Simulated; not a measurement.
# Charge state −2 of Tl_Al in AlN (F-43m), part 2 of 2

One charge state (−2) of a substitutional impurity in AlN (F-43m), run in a cell of 54 host atoms with 1 Al taken out and 1 Tl put in.

Plane-wave PAW DFT, r2SCAN; relaxation and single points of a defect supercell at fixed charge in a uniform background.

So far: The starting structure; Relaxing the atoms, r2SCAN.

**3. Single point**

Level of this step: plane-wave PAW DFT, r2SCAN; single point of a charged defect supercell on the structure relaxed with r2SCAN; PAW set soft_1.

Defect states can disperse in a cell of this size, so the energy is taken again at a 2×2×2 shifted mesh, on the relaxed structure. This run also reports how far each state near the gap is spread, and the spin density at the nuclei.

The sampling is now a 2×2×2 shifted mesh.

Input file qm2_M2.point/input.yaml:

```yaml
crystal:
  checkpoint: "../qm2_M2.relax.run"
  host: checkpoint
total_charge: -2
basis:
  ecutwfc: 500
  xc_grid: 2
hamiltonian:
  xc: r2scan
  pseudopotentials: { kind: paw, paw: { folder: soft_1 } }
kpoints:
  mp_grid: { grid: [2, 2, 2], shift: [0.5, 0.5, 0.5] }
magnetization:
  spin_polarized: true
  initial_magnetization: 2
  spin_locking: { lock_magnetization: hard }
scf:
  occupations: { method: fermi_dirac, width: 0.01 }
  max_iter: 80
output:
  forces: true
  eigenvalues: true
  charged_corrections:
    epsilon: 4.64
    static_epsilon: 8.51
    defect_position: [0.333333, 0.666667, 0.666667]
  eigenstates: { localisation: true }
  populations: true
  efg: {}
checkpoint:
  read: "../qm2_M2.relax.run"
  write: "../qm2_M2.point.run"
  compress: false
  write_wavefunctions: false
  write_every: 100000
```

Launch:

```
$ dft run input.yaml --threads 4 --pin off --max-ram 7536MiB --backend cpu --events-out ev --progress --plain --runs-dir out
```

Numbers of over 12 decimals in the logs are rounded to 6 here.

Output:

```text
[...]
crystal.checkpoint: the structure is that of <dir>, a `relax` run, at its step 7: its result, under r2scan at a charge of -2 e; 54 atoms read, 0 with a starting moment; crystal.structure_sha256 for this input is
Tl: output.efg is read without spin–orbit coupling, which moves field gradients at and beside such atoms by some per cent and up to a factor of two; PAW files take it under magnetization.noncollinear and magnetization.spin_orbit
[...]
Crystal: 54 atoms, lattice volume = 563.102 Å³
Basis set: ecut = 500 eV, 14331 PW (Γ), exchange–correlation on 144×144×144 points (8 copies of the dense FFT grid, shifted against one another)
Bands: 169, of which v1, the nominal top of the filled ones, is band 114 counted from 1 (113 counted from 0)
Symmetry: 1 space group operations
[...]
k-points: 4 of 8 (time reversal used)
[...]
Stability of the state it starts from, as read at its close in the collinear treatment: not read, because the mixer in use, unlike msr1, does not test its closes by its own steps (another_mixer); its run was given moments
Starting moments: Σ|m| = 2 μB on 54 of 54 sites; this step starts from the density that it was given
[...]
SCF iter  12: F=-35958.435460 eV  HF=-35958.435460 eV  |F-HF|=1.09e-9  |Δ(HF+E_count)|=   7.79e-9  Δρ=6.56e-7 (↑6.55e-7 ↓6.56e-7)  dr2=6.73e-9  dr2_τ=7.79e-11  dr2_m=2.13e-10  M=2.000 μB ∫|m|=2.168 μB  ethr=1.19e-11  ⟨swp⟩=3.0  Hψ=2838  notcnv=0
SCF 1 converged in 12 iterations: F = -35958.435460 eV  dr2 = 6.73e-9
[...]
this state was not tested for a lower state beside it, because the mixer in use, unlike msr1, does not test its closes by its own steps (another_mixer; see scf.mixing.algorithm and scf.lower_state_search)
SCF converged after 12 iterations
Magnetization: 2.0000 μB (115.0000 up, 113.0000 down)
Absolute magnetization: 2.1593 μB (∫|ρ↑−ρ↓|, with the PAW one-centre terms)
[...]
Per-site moments (μB) at R_I (Å): [(0.0025748, 0.767945), (0.00233437, 0.778839), (0.0024917, 0.770404), [... 51 left out ...]
Free energy (F): -35958.435460 eV
[...]
Internal energy: -35958.435460 eV  (E = F + TS)
E sigma→0 (E₀):  -35958.435460 eV
Entropy (-TS):   -0.000000 eV (-0.000 meV/atom)
Fermi energy:    11.478720 (↑ 11.615061, ↓ 9.743964) eV
[...]
--- Forces (eV/Å), atoms counted from 1 ---
  atom   1  Al     0.07000823     0.08860338    -0.04745552
  atom   2  N     -0.03763779    -0.03236460    -0.02484743
  [... 10 atoms left out ...]
  atom  13  Al     0.00506389     0.12259384     0.07150866
  [... 3 atoms left out ...]
  atom  17  Al     0.04177869     0.04810230     0.02644856
  atom  18  N      0.08804412    -0.20611930    -0.02007116
  [... 6 atoms left out ...]
  atom  25  Al     0.12304406     0.00257522     0.07268221
  [... 3 atoms left out ...]
  atom  29  Al     0.04874102     0.03982715     0.02502163
  atom  30  N     -0.20537581     0.08994775    -0.02077451
  [... 2 atoms left out ...]
  atom  33  Al    -0.01029458    -0.01071907    -0.00494761
  atom  34  N      0.02566838     0.02266489     0.09249887
  atom  35  Tl     0.02251167     0.02242314    -0.05347589
  atom  36  N     -0.07893154    -0.07896011     0.05392107
  [... 18 atoms left out ...]
  max |Σ_I F_I| component: 9.44e-3 eV/Å
--- PAW observables at the nuclei: V_zz in 10²¹ V/m², potentials from the cell's mean, atoms counted from 1 ---
  [... 24 lines on atoms farther from the defect left out ...]
  atom  13  Al V_zz =    -1.360109   η = 0.5527   by run symmetry: allowed
            electrostatic potential = -1231.691647 V   contact ρ = 10108.413785 e/Å³   contact ρ_s (e/Å³): all electrons -0.021421, valence -0.020499
  [... 6 lines on atoms farther from the defect left out ...]
  atom  17  Al V_zz =    -1.284608   η = 0.4881   by run symmetry: allowed
[...]
atom  18  N  V_zz =    +0.703184   η = 0.5110   by run symmetry: allowed
[...]
atom  25  Al V_zz =    -1.356046   η = 0.5555   by run symmetry: allowed
[...]
atom  29  Al V_zz =    -1.283318   η = 0.4897   by run symmetry: allowed
[...]
atom  30  N  V_zz =    +0.704424   η = 0.5074   by run symmetry: allowed
[...]
atom  33  Al V_zz =    -1.087822   η = 0.5160   by run symmetry: allowed
[...]
atom  34  N  V_zz =    +1.272270   η = 0.3391   by run symmetry: allowed
[...]
atom  35  Tl V_zz =    -3.942222   η = 0.5733   by run symmetry: allowed
[...]
atom  36  N  V_zz =    +1.166172   η = 0.3610   by run symmetry: allowed
[...]
--- Charged-cell corrections in eV (Makov–Payne, q = -2.000 e, ε = 4.640 of the electrons, 8.510 with the ions) ---
[...]
E_corr1          = +2.170906  (monopole, q²α_M/2εL)
  F Makov-Payne    = n/a  (the rows are of the electrons' constant alone; dft place-levels tells what screens the charge)
[...]
--- Band table (eV; the first three rows and the last of 8) ---
[...]
[... further k-points left out ...]
--- Löwdin populations: 54 sites ---
  site symbol       q [e]    m [muB]
     0     Al      1.9130     0.0213
     1      N      6.0631     0.0047
  [... 10 atoms left out ...]
    12     Al      1.9213     0.0150
  [... 3 atoms left out ...]
    16     Al      1.9201     0.0128
    17      N      6.0275     0.1937
  [... 6 atoms left out ...]
    24     Al      1.9212     0.0150
  [... 3 atoms left out ...]
    28     Al      1.9200     0.0128
    29      N      6.0276     0.1933
  [... 2 atoms left out ...]
    32     Al      1.9090     0.0152
    33      N      6.0382     0.1197
    34     Tl     12.4824     0.1760
    35      N      6.0392     0.1466
  [... 18 atoms left out ...]
  spilling = 0.008457 (of n_electrons = 228.000000)
```

Wall time 2.2 min (4 threads of Intel Xeon Platinum 8259CL at 2.50GHz (Skylake/Cascade Lake), shared host); peak memory 3.1 GiB.

Under r2SCAN at a 2×2×2 shifted mesh the largest force component on this structure is 0.31 eV/Å, so it isn't at rest in these settings.

States next to the filling edge at the first k-point, on the run's own zero (eigenstates.tsv). The participation number counts the atoms that a state is spread over, of 54; bands count from 0.

| spin | band | energy (eV) | occupation | participation | largest share on | share |
| --- | --- | --- | --- | --- | --- | --- |
| down | 107 | 6.819 | 1.00 | 28.5 | N18 | 0.06 |
| down | 108 | 6.868 | 1.00 | 24.9 | N8 | 0.11 |
| down | 109 | 6.883 | 1.00 | 24.7 | N24 | 0.07 |
| down | 110 | 7.400 | 1.00 | 6.2 | N36 | 0.35 |
| down | 111 | 7.803 | 1.00 | 7.5 | N34 | 0.28 |
| down | 112 | 8.001 | 1.00 | 6.0 | N18 | 0.26 |
| down | 113 | 11.681 | 0.00 | 14.4 | Tl35 | 0.17 |
| down | 114 | 12.134 | 0.00 | 41.7 | Al11 | 0.05 |
| down | 115 | 12.273 | 0.00 | 48.8 | Al15 | 0.03 |
| down | 116 | 12.332 | 0.00 | 48.1 | Al39 | 0.03 |
| down | 117 | 12.737 | 0.00 | 34.9 | Tl35 | 0.10 |
| up | 109 | 6.832 | 1.00 | 27.3 | N24 | 0.07 |
| up | 110 | 7.127 | 1.00 | 7.0 | N36 | 0.32 |
| up | 111 | 7.543 | 1.00 | 7.9 | N34 | 0.27 |
| up | 112 | 7.674 | 1.00 | 6.5 | N18 | 0.24 |
| up | 113 | 10.968 | 1.00 | 21.7 | Al5 | 0.09 |
| up | 114 | 11.112 | 1.00 | 14.0 | Tl35 | 0.17 |
| up | 115 | 12.153 | 0.00 | 49.4 | Al15 | 0.03 |
| up | 116 | 12.255 | 0.00 | 48.7 | Al39 | 0.03 |
| up | 117 | 12.405 | 0.00 | 37.8 | Tl35 | 0.08 |
| up | 118 | 12.697 | 0.00 | 48.8 | Tl35 | 0.04 |
| up | 119 | 12.956 | 0.00 | 46.2 | N36 | 0.04 |

Under r2SCAN at the first k-point of a 2×2×2 shifted mesh, the highest filled state is spin up, spread over 14 of 54 atoms, and the lowest empty one, 0.57 eV above it, is spin down, spread over 14 of 54 atoms.

Valence electrons by atom (Löwdin), nearest atoms first, with the excess over far atoms of the same element, which can also hold differences between inequivalent host sites (the log counts sites from 0):

| atom | distance from the centre (Å) | electrons | excess |
| --- | --- | --- | --- |
| Tl35 | 0.02 | 12.482 | - |
| N34 | 2.19 | 6.038 | -0.028 |
| N36 | 2.22 | 6.039 | -0.027 |
| N18 | 2.23 | 6.028 | -0.039 |
| N30 | 2.23 | 6.028 | -0.039 |
| Al13 | 3.11 | 1.921 | 0.002 |
| Al17 | 3.11 | 1.920 | 0.001 |
| Al25 | 3.11 | 1.921 | 0.002 |

The largest moments in the atoms' spheres: N18 0.15, N30 0.15, N36 0.11, N34 0.09, Tl35 0.07, N42 0.02 μB.

Contact couplings A = (2/3) μ0 ge μB gN μN ρs / (2S h), for each element's most abundant magnetic isotope:

```
atom  isotope  distance from the centre (Å)  contact spin density (e/Å³)  A (MHz)
Tl35    205Tl                          0.02                          134  26091.4
 N18      14N                          2.23                         1.30     31.1
 N30      14N                          2.23                         1.30     31.1
 N36      14N                          2.22                         1.19     28.5
 N34      14N                          2.19                         1.07     25.6
 N42      14N                          4.77                        0.500     12.0
  N4      14N                          3.60                        0.415      9.9
 N46      14N                          3.61                        0.415      9.9
  N6      14N                          3.60                        0.410      9.8
 N48      14N                          3.61                        0.410      9.8
```

From the caveats of place-levels on the r2SCAN run of this state at a 2×2×2 shifted mesh, each cut to its opening words:

- charge −2 (2 μB): it parts from the run at its places by a charge that spreads by about 2.4 Å along one vector (1.3 Å or more is wide), by its potential at epsilon 4.64, taken [...]
- charge −2 (2 μB): its alignment with the host at atomic sites is doubtful: the mean over the far sites moves by +0.3000 eV from their farther parts to their nearer, more than [...]
- charge −2 (2 μB): the host's ions (past the first shell or, of a walk that freed a part, those that it held) aren't shown at rest: they stand up to 0.127 Å off their sites, 0.77 [...]
- charge −2 (2 μB): its displacements don't fall off away from the defect: farther atoms stand 0.018 Å off the host's places
- charge −2 (2 μB): flagged: stability check not made

**4. Outcome**

* charge: −2
* total moment: 2.00 μB, locked in the input
* energy over the lowest state of this charge, uncorrected: 0.15 eV
* energy gained in the first finished relaxation of this state as set up: 5.81 eV, from the randomly displaced start
* largest displacement from the ideal sites: 0.34 Å
* neighbours of Tl35: N 2.21, N 2.22, N 2.22, N 2.22, Al 3.09, Al 3.09, Al 3.10, Al 3.11, Al 3.11, Al 3.13, Al 3.13, Al 3.13, Al 3.14, Al 3.14 Å
* move of Tl35 off its site: 0.03 Å
* highest filled state at the first k-point: spin up, spread over 14 of 54 atoms
* lowest empty state at the first k-point: 0.57 eV above it, spin down, spread over 14 of 54 atoms

What this shows: At charge −2 the cell relaxes by 5.81 eV from its start (a figure that depends in part on that start) in its first finished relaxation; after the last one (r2SCAN) atoms stand up to 0.34 Å from the ideal sites; at the first k-point the highest filled state is spread over 14 of 54 atoms and the lowest empty one lies 0.57 eV above it. place-levels (r2SCAN) holds charge −2 at 0 μB (lowest) and 2 μB (0.18 eV over the lowest), and puts (−1/−2) at 4.27 eV (with band filling) above the valence top, with a gap of 3.92 eV. Another run of this charge, with another spin or start, lies 0.15 eV lower under r2SCAN at a 2×2×2 shifted mesh, a margin that sampling or further relaxation can turn. The energy fell by 5.812 eV from the randomly displaced start; against the sites as typed, N18 ends farthest off, by 0.34 Å, once the mean shift is taken out. Under r2SCAN the spin or a carrier reads as spread out; as far as it is, those hyperfine couplings shrink as the cell grows and aren't those of a centre alone. What this leaves open: r2SCAN makes the gap too small and tends to spread out bound carriers; spin–orbit coupling, which can matter with heavy atoms, is left out; force components of up to 0.31 eV/Å remain in a run at the final settings.

[Logs are printed without paths, hosts, clocks, repeated set-up lines and the standing remarks that a program may print on its own settings, such as how far it seeks lower states.]

[Hosts, paths, dates, database ids (printed as entryN), source tags and the programs' standing remarks are cut or masked in the printed files.]

[A defect's name tells the site on which it was built; relaxed atoms can leave that site.]

[For some hosts the program warned that the k-mesh of the response run may be too coarse for force constants and the static dielectric constant; such warnings are not shown here.]
